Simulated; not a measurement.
# Magnetic state of Co3Sn2S2 from several starts

A self-consistent run ends on one state, which hangs on the start. Several orders of Co3Sn2S2 are therefore started and their energies compared.

Calculated with an electronic-structure code; LDA; plane-wave spin-polarised DFT, collinear, default PAW files, self-consistent single point.

### 1. Starting point

The structure is trigonal, space group R-3m (No. 166). Conventional cell: a = 5.357 Å, b = 5.357 Å, c = 13.127 Å, α = 90.00°, β = 90.00°, γ = 120.00°. Nearest to Co lie 2 S at 2.17 Å. Nearest to Sn lie 6 Co at 2.68 Å and 2 S at 2.85 Å. Sn has 6 Co at 2.68 Å and 6 S at 3.16 Å nearest. Nearest to S lie 3 Co at 2.17 Å and 4 Sn at 2.85 to 3.16 Å. Farther neighbours and most contacts between anions are not listed.

Structure file:

```cif
data_structure
_symmetry_space_group_name_H-M 'P 1'
_symmetry_Int_Tables_number 1
_cell_length_a 5.3586
_cell_length_b 5.3586
_cell_length_c 5.3586
_cell_angle_alpha 59.985
_cell_angle_beta 59.985
_cell_angle_gamma 59.985
_cell_volume 108.77
loop_
_atom_site_label
_atom_site_type_symbol
_atom_site_fract_x
_atom_site_fract_y
_atom_site_fract_z
_atom_site_occupancy
Co1 Co 0.00000 0.00000 0.50000 1
Co2 Co 0.50000 0.00000 0.00000 1
Co3 Co 0.00000 0.50000 0.00000 1
Sn4 Sn 0.50000 0.50000 0.50000 1
Sn5 Sn 0.00000 0.00000 0.00000 1
S6 S 0.28300 0.28300 0.28300 1
S7 S 0.71700 0.71700 0.71700 1
```

### 2. Order 1, typed as ferro +++

A self-consistent run from these starting moments shows which magnetic state they lead to.

All moments start parallel, the simplest order.

input.yaml reads:

```yaml
crystal:
  lattice:
    - [2.678695, 1.5465452793, 4.3758]
    - [-2.678695, 1.5465452793, 4.3758]
    - [0.0, -3.0930905587, 4.3758]
  atoms:
    - { symbol: Co, position: [0.0, 0.0, 0.5], spin: 2.0 }
    - { symbol: Co, position: [0.5, 0.0, 0.0], spin: 2.0 }
    - { symbol: Co, position: [0.0, 0.5, 0.0], spin: 2.0 }
    - { symbol: Sn, position: [0.5, 0.5, 0.5] }
    - { symbol: Sn, position: [0.0, 0.0, 0.0] }
    - { symbol: S, position: [0.283, 0.283, 0.283] }
    - { symbol: S, position: [0.717, 0.717, 0.717] }
magnetization:
  spin_polarized: true
kpoints:
  mp_grid: { grid: [8, 8, 8] }
hamiltonian:
  xc: lda
scf:
  occupations: { method: fermi_dirac, width: 0.15 }
checkpoint:
  write: ground.run
  compress: false
  write_wavefunctions: false
  write_every: 100000
```

On the command line:

```console
$ dft run input.yaml --threads 4 --pin off --max-ram 8192MiB --backend cpu --events-out ev --progress --plain --runs-dir out
```

Numbers of over 12 decimals in the logs are rounded to 6 here.

Log:

```text
band count auto-derived: 60 (N_el = 91.0; filled up to band 46; 59 by the electrons, moments and atoms)
Engine: dft, x86_64-unknown-linux-gnu
Pseudopotentials: kind: paw
Pseudopotential: Co, paw, valence charge 17, recommended cutoff 420 eV (normal), Co.paw
Pseudopotential: Sn, paw, valence charge 14, recommended cutoff 420 eV (normal), Sn.paw
Pseudopotential: S, paw, valence charge 6, recommended cutoff 420 eV (normal), S.paw
Functional definition: SPW92
  exchange = slater_x
  correlation = pw_c
Crystal: 7 atoms, lattice volume = 108.766 Å³
Basis set: ecut = 420 eV, 2109 PW (Γ)
Bands: 60, of which v1, the nominal top of the filled ones, is band 46 counted from 1 (45 counted from 0)
Symmetry: 12 space group operations
Space group: R-3m (ITA 166), of the structure as read, at distance tolerance 4.8e-5 Å
Magnetic group: BNS 166.97 (UNI 1327), of the structure as read, at distance tolerance 4.8e-5 Å
k-points: 65 of 512
Non-local potential: Co, projectors of the file, l = 0: 3, l = 1: 2, l = 2: 3, l = 3: 1
Non-local potential: Sn, projectors of the file, l = 0: 2, l = 1: 2, l = 2: 2, l = 3: 2
Non-local potential: S, projectors of the file, l = 0: 2, l = 1: 2, l = 2: 2
PAW form: soft (Blöchl's): semilocal exchange-correlation on the pseudo side does not see the compensation charge
PAW frozen core: Co, regenerated for the run's functional, and the local potential with it (the file was generated under x = pbe(κ = 0.804, μ = 0.219515), c = pbe(β = 0.066725))
PAW frozen core: Sn, regenerated for the run's functional, and the local potential with it (the file was generated under x = pbe(κ = 0.804, μ = 0.219515), c = pbe(β = 0.066725))
PAW frozen core: S, regenerated for the run's functional, and the local potential with it (the file was generated under x = pbe(κ = 0.804, μ = 0.219515), c = pbe(β = 0.066725))
PAW one-centre angular grid: Co, 590 points (default); XC on 64 Gauss nodes
PAW one-centre angular grid: Sn, 590 points (default); XC on 64 Gauss nodes
PAW one-centre angular grid: S, 110 points (default); XC on 64 Gauss nodes
Initial density: superposition of atomic densities (chi_scale 0.1, normalization cell, long waves kept (reshape's long-wave potential 0.01 eV rms))
Starting moments: Σ|m| = 6 μB on 3 of 7 sites
Initial wavefunctions: pseudopotential atomic-orbital guess
Functional: x = slater, c = lda
SCF iter   1: F=—  HF=-28684.460199 eV  |F-HF|=—  |Δ(HF+E_count)|=         —  Δρ=1.42e-1 (↑9.09e-2 ↓1.42e-1)  dr2=1.01e1  dr2_m=1.29e1  M=1.124 μB ∫|m|=1.492 μB  β_m=0.30  ethr=3.10e-3  ⟨swp⟩=7.6  Hψ=31755  notcnv=0  defer=76
Mixer restart at iter 1: flushing history
preconditioner: auto → Kerker (q_TF=auto, 2.648 Å⁻¹)  [metal: Δε(μ)=0.026 eV  Ē_g=13.611 eV  σ=0.150 eV  W_gap=0.04  n_scr=26 (ndim 8)  ℏωp=29.1 eV  f_vac=0.000  D(μ)=4.15/eV (n_scr^D=26)]
spin=Collinear: Kerker preconditioning applied to the charge; magnetization (m = ρ↑ − ρ↓) channel mixes plain (no charge-response kernel on spin).
SCF iter   2: F=—  HF=-28687.771039 eV  |F-HF|=—  |Δ(HF+E_count)|=    3.31e0  Δρ=1.05e-1 (↑7.61e-2 ↓1.05e-1)  dr2=6.74e0  dr2_m=7.69e0  M=0.880 μB ∫|m|=1.194 μB  β_m=0.65  ethr=3.10e-3  ⟨swp⟩=2.3  Hψ=11798  notcnv=0  defer=253
SCF iter   3: F=—  HF=-28690.297976 eV  |F-HF|=—  |Δ(HF+E_count)|=    2.53e0  Δρ=2.88e-2 (↑1.94e-2 ↓2.88e-2)  dr2=3.19e0  dr2_m=3.03e-2  M=0.122 μB ∫|m|=0.206 μB  β_m=0.57  ethr=3.10e-3  ⟨swp⟩=3.2  Hψ=13817  notcnv=0  defer=259
SCF iter   4: F=—  HF=-28689.442438 eV  |F-HF|=—  |Δ(HF+E_count)|=   8.56e-1  Δρ=1.62e-2 (↑1.34e-2 ↓1.62e-2)  dr2=5.02e-1  dr2_m=1.16e-2  M=0.039 μB ∫|m|=0.089 μB  β_m=0.70  ethr=3.10e-3  ⟨swp⟩=2.2  Hψ=12107  notcnv=0  defer=307
SCF iter   5: F=—  HF=-28689.679854 eV  |F-HF|=—  |Δ(HF+E_count)|=   2.37e-1  Δρ=1.25e-2 (↑1.25e-2 ↓1.18e-2)  dr2=3.59e-1  dr2_m=4.27e-4  M=0.033 μB ∫|m|=0.055 μB  β_m=0.85  ethr=5.52e-4  ⟨swp⟩=2.1  Hψ=12106  notcnv=0  defer=276
SCF iter   6: F=—  HF=-28689.754970 eV  |F-HF|=—  |Δ(HF+E_count)|=   7.51e-2  Δρ=3.88e-3 (↑3.88e-3 ↓3.41e-3)  dr2=4.22e-2  dr2_m=1.22e-4  M=0.017 μB ∫|m|=0.026 μB  β_m=0.88  ethr=3.95e-4  ⟨swp⟩=2.0  Hψ=11119  notcnv=0  defer=276
SCF iter   7: F=—  HF=-28689.753849 eV  |F-HF|=—  |Δ(HF+E_count)|=   1.12e-3  Δρ=9.92e-4 (↑7.10e-4 ↓9.92e-4)  dr2=2.16e-3  dr2_m=2.85e-5  M=0.011 μB ∫|m|=0.016 μB  β_m=0.94  ethr=4.64e-5  ⟨swp⟩=2.2  Hψ=13107  notcnv=0  defer=252
SCF iter   8: F=—  HF=-28689.753550 eV  |F-HF|=—  |Δ(HF+E_count)|=   2.98e-4  Δρ=2.49e-4 (↑2.49e-4 ↓1.23e-4)  dr2=1.17e-4  dr2_m=1.08e-5  M=0.004 μB ∫|m|=0.005 μB  β_m=0.87  ethr=2.37e-6  ⟨swp⟩=2.5  Hψ=11650  notcnv=0  defer=251
SCF iter   9: F=—  HF=-28689.753525 eV  |F-HF|=—  |Δ(HF+E_count)|=   2.51e-5  Δρ=1.72e-4 (↑1.72e-4 ↓1.07e-4)  dr2=6.11e-5  dr2_m=1.30e-6  M=0.001 μB ∫|m|=0.002 μB  β_m=0.93  ethr=1.28e-7  ⟨swp⟩=2.6  Hψ=11690  notcnv=0  defer=251
SCF iter  10: F=—  HF=-28689.753519 eV  |F-HF|=—  |Δ(HF+E_count)|=   6.21e-6  Δρ=2.24e-5 (↑2.24e-5 ↓1.33e-5)  dr2=5.55e-7  dr2_m=1.78e-7  M=0.000 μB ∫|m|=0.001 μB  β_m=0.97  ethr=6.71e-8  ⟨swp⟩=2.0  Hψ=9178  notcnv=0  defer=251
SCF iter  11: F=—  HF=-28689.753519 eV  |F-HF|=—  |Δ(HF+E_count)|=   1.20e-7  Δρ=1.02e-5 (↑4.96e-6 ↓1.02e-5)  dr2=1.63e-7  dr2_m=8.05e-9  M=0.000 μB ∫|m|=0.000 μB  β_m=0.92  ethr=6.10e-10  ⟨swp⟩=2.1  Hψ=13794  notcnv=0  defer=251
SCF iter  12: F=—  HF=-28689.753519 eV  |F-HF|=—  |Δ(HF+E_count)|=   3.50e-8  Δρ=1.42e-6 (↑1.41e-6 ↓1.42e-6)  dr2=2.37e-9  dr2_m=1.34e-9  M=0.000 μB ∫|m|=0.000 μB  β_m=0.96  ethr=1.79e-10  ⟨swp⟩=2.0  Hψ=9857  notcnv=0  defer=251
SCF iter  13: F=—  HF=-28689.753519 eV  |F-HF|=—  |Δ(HF+E_count)|=  2.00e-10  Δρ=1.17e-6 (↑1.17e-6 ↓6.40e-7)  dr2=2.95e-9  dr2_m=7.72e-11  M=0.000 μB ∫|m|=0.000 μB  β_m=0.98  ethr=2.61e-12  ⟨swp⟩=2.1  Hψ=12802  notcnv=0  defer=251
SCF iter  14: F=-28689.753519 eV  HF=-28689.753519 eV  |F-HF|=4.00e-10  |Δ(HF+E_count)|=  2.36e-10  Δρ=4.16e-7 (↑3.26e-7 ↓4.16e-7)  dr2=4.66e-10  dr2_m=2.23e-12  M=0.000 μB ∫|m|=0.000 μB  ethr=2.61e-12  ⟨swp⟩=1.0  Hψ=20268  notcnv=0
SCF 1 converged in 14 iterations: F = -28689.753519 eV  dr2 = 4.66e-10
  greatest PAW one-centre occupation: 1.002 electrons in one spin orbital (limit 2), on the Co atom at site 2 (counted from 0), in its partial waves of l = 1
WARN: the starting moments were not kept: the SCF closed with an absolute magnetisation of 8.0e-6 μB, where they sum to 6 μB in size (3 sites). That is at most 0.1 of that sum. Measured as dr2_m measures the in/out step, that magnetisation stands 4.4e-11 eV from none, at or under the dr2_threshold of 1.0e-7 eV: it is no larger than a step whose dr2_m would equal this threshold. The system may hold no moment; this SCF [...]
SCF converged after 14 iterations
Magnetization: 0.0000 μB (45.5000 up, 45.5000 down)
Absolute magnetization: 0.0000 μB (∫|ρ↑−ρ↓|, with the PAW one-centre terms)
Spin contamination: 0.0000 ħ² per cell (⟨S²⟩ above its minimum at these occupations)
Per-site moments (μB) at R_I (Å): [(2.251494937991038e-6, 0.896559), (2.2514949380717018e-6, 0.896559), (2.2514949382877286e-6, 0.896559), (-6.464623793100261e-8, 1.104962), (-8.867556357380751e-8, 1.105216), (2.282971655918596e-8, 0.896559), (2.2829716567513304e-8, 0.896559)]
Free energy (F): -28689.753519 eV
Harris-Foulkes:  -28689.753519 eV  (|F-HF|=4.00e-10)
Internal energy: -28689.407026 eV  (E = F + TS)
E sigma→0 (E₀):  -28689.580272 eV
Entropy (-TS):   -0.346493 eV (-49.499 meV/atom)
Fermi energy:    13.714013 eV
--- Per-component energies (eV) ---
  E_band       = -980.158020
  E_kinetic    = 1962.082651
  E_local      = -13426.449329  (includes V_loc(G=0)·N_el)
  E_nonlocal   = 1394.552391
  E_hartree    = 6143.292427
  E_xc         = -1425.244674
  E_vxc        = -989.359667  (∫ρ·V_xc dr)
  E_paw        = -13495.804880  (= ΣΔE_a)
  E_vpaw       = -2207.566358  (= ΣTr[D̂ρ^β])
  E_aug_tail   = 0.000162  (compensation charges beyond the density's cutoff)
  E_ewald      = -9844.246716
  E_core_change = 2.410943  (= ΣΔE_core)
  E_smearing   = -0.346493  (= −TS)
  E_closure    = 0.000000  (closes the sum)
  Σ components = -28689.753519   (vs F -28689.753519, Δ=0.00e0)
```

Elapsed: 23 s, on 4 threads of Intel Xeon Platinum 8488C (Sapphire Rapids), shared host; peak memory 0.98 GiB.

The site moment vanishes on all atoms.

The run ends non-magnetic by the rule used here (no moment over 0.15 μB; the largest is 0.000).

### 3. Start 2: ferri ++−

Opposed moments come next; the k mesh has the same density, so that energies compare.

input.yaml, as its differences from that of step 2:

```diff
@@ -8,3 +8,3 @@
     - { symbol: Co, position: [0.5, 0.0, 0.0], spin: 2.0 }
-    - { symbol: Co, position: [0.0, 0.5, 0.0], spin: 2.0 }
+    - { symbol: Co, position: [0.0, 0.5, 0.0], spin: -2.0 }
     - { symbol: Sn, position: [0.5, 0.5, 0.5] }
```

Log:

```text
[...]
Crystal: 7 atoms, lattice volume = 108.766 Å³
Basis set: ecut = 420 eV, 2109 PW (Γ)
Bands: 60, of which v1, the nominal top of the filled ones, is band 46 counted from 1 (45 counted from 0)
Symmetry: 4 space group operations
[...]
k-points: 150 of 512
[...]
Starting moments: Σ|m| = 6 μB on 3 of 7 sites
[...]
SCF iter   1: F=—  HF=-28684.498413 eV  |F-HF|=—  |Δ(HF+E_count)|=         —  Δρ=1.29e-1 (↑1.12e-1 ↓1.29e-1)  dr2=1.01e1  dr2_m=1.32e1  M=0.410 μB ∫|m|=1.392 μB  β_m=0.30  ethr=3.10e-3  ⟨swp⟩=6.8  Hψ=71676  notcnv=0  defer=381
[...]
SCF iter  16: F=-28689.753519 eV  HF=-28689.753519 eV  |F-HF|=1.10e-8  |Δ(HF+E_count)|=   6.66e-9  Δρ=1.89e-6 (↑1.89e-6 ↓1.75e-6)  dr2=1.24e-8  dr2_m=2.17e-11  M=0.000 μB ∫|m|=0.000 μB  ethr=2.27e-11  ⟨swp⟩=1.0  Hψ=51148  notcnv=0
SCF 1 converged in 16 iterations: F = -28689.753519 eV  dr2 = 1.24e-8
[...]
SCF converged after 16 iterations
Magnetization: 0.0000 μB (45.5000 up, 45.5000 down)
Absolute magnetization: 0.0000 μB (∫|ρ↑−ρ↓|, with the PAW one-centre terms)
[...]
Per-site moments (μB) at R_I (Å): [(6.7109699459810026e-6, 0.896559), (6.710969946004084e-6, 0.896559), (5.093594398857891e-6, 0.896559), (-1.7237980653733417e-7, 1.104962), (-2.457388174927019e-7, 1.105216), (8.180995944103155e-8, 0.896559), (8.180995942696432e-8, 0.896559)]
Free energy (F): -28689.753519 eV
[...]
Internal energy: -28689.407025 eV  (E = F + TS)
E sigma→0 (E₀):  -28689.580272 eV
Entropy (-TS):   -0.346494 eV (-49.499 meV/atom)
Fermi energy:    13.714026 eV
[...]
--- Band table (eV; the first three rows and the last of 300) ---
  k-point 0 ↑: bands = [... 42 lower, 12.8947, 12.9376, 12.9376, 13.6900, 13.9203, 13.9203, 13.9579, 14.4567, ... 10 higher]
  k-point 1 ↑: bands = [... 42 lower, 12.8874, 12.9690, 12.9749, 13.7319, 13.9019, 13.9808, 14.3042, 14.5598, ... 10 higher]
  k-point 2 ↑: bands = [... 42 lower, 12.8564, 12.9752, 13.0499, 13.8214, 13.8967, 14.1906, 14.6659, 15.2877, ... 10 higher]
  k-point 149 ↓: bands = [... 42 lower, 12.9015, 13.3843, 13.3843, 13.6884, 14.1507, 14.1507, 15.2405, 16.2919, ... 10 higher]
```

Wall time 1.8 min (4 threads); peak memory 2.2 GiB.

The site moment vanishes on all atoms.

The run ends non-magnetic by the rule used here (no moment over 0.15 μB; the largest is 0.000).

### 4. Summary of results

| Property | Result |
| --- | --- |
| lowest state found | non-magnetic |
| starts that kept a moment | 0 of 2 |

**Reading.** None of the 2 starts keeps a moment, so these runs find no magnetism at this level; orders in larger cells may still exist. The runs' energies spread over under 0.001 meV an atom.

**Limits.** Only free energies at a smearing of 0.15 eV are compared; with states at the Fermi level the differences shift at zero width. Only 1 distinct collinear end states were compared; further patterns, canted and longer-period orders are not in the ranking. The cell is a database entry; whether it is the phase that this substance takes at low temperature was not checked, so the results belong to this structure alone. This state has no gap, for one spin at least. Whether the real crystal is a metal was not checked: correlation or a distortion that this level or cell lacks can open a gap in such compounds.

[Logs and program files are shortened in this print: banners, set-up blocks, solver, clock and traceback lines can be left out without a mark of their own.]

[Logs are printed without paths, hosts, clocks, repeated set-up lines and the standing remarks that a program may print on its own settings, such as how far it seeks lower states.]

[Hosts, paths, dates, database ids (printed as entryN), source tags and the programs' standing remarks are cut or masked in the printed files.]

[Where a cell is said to come from a database of computed structures, the database is the Materials Project.]
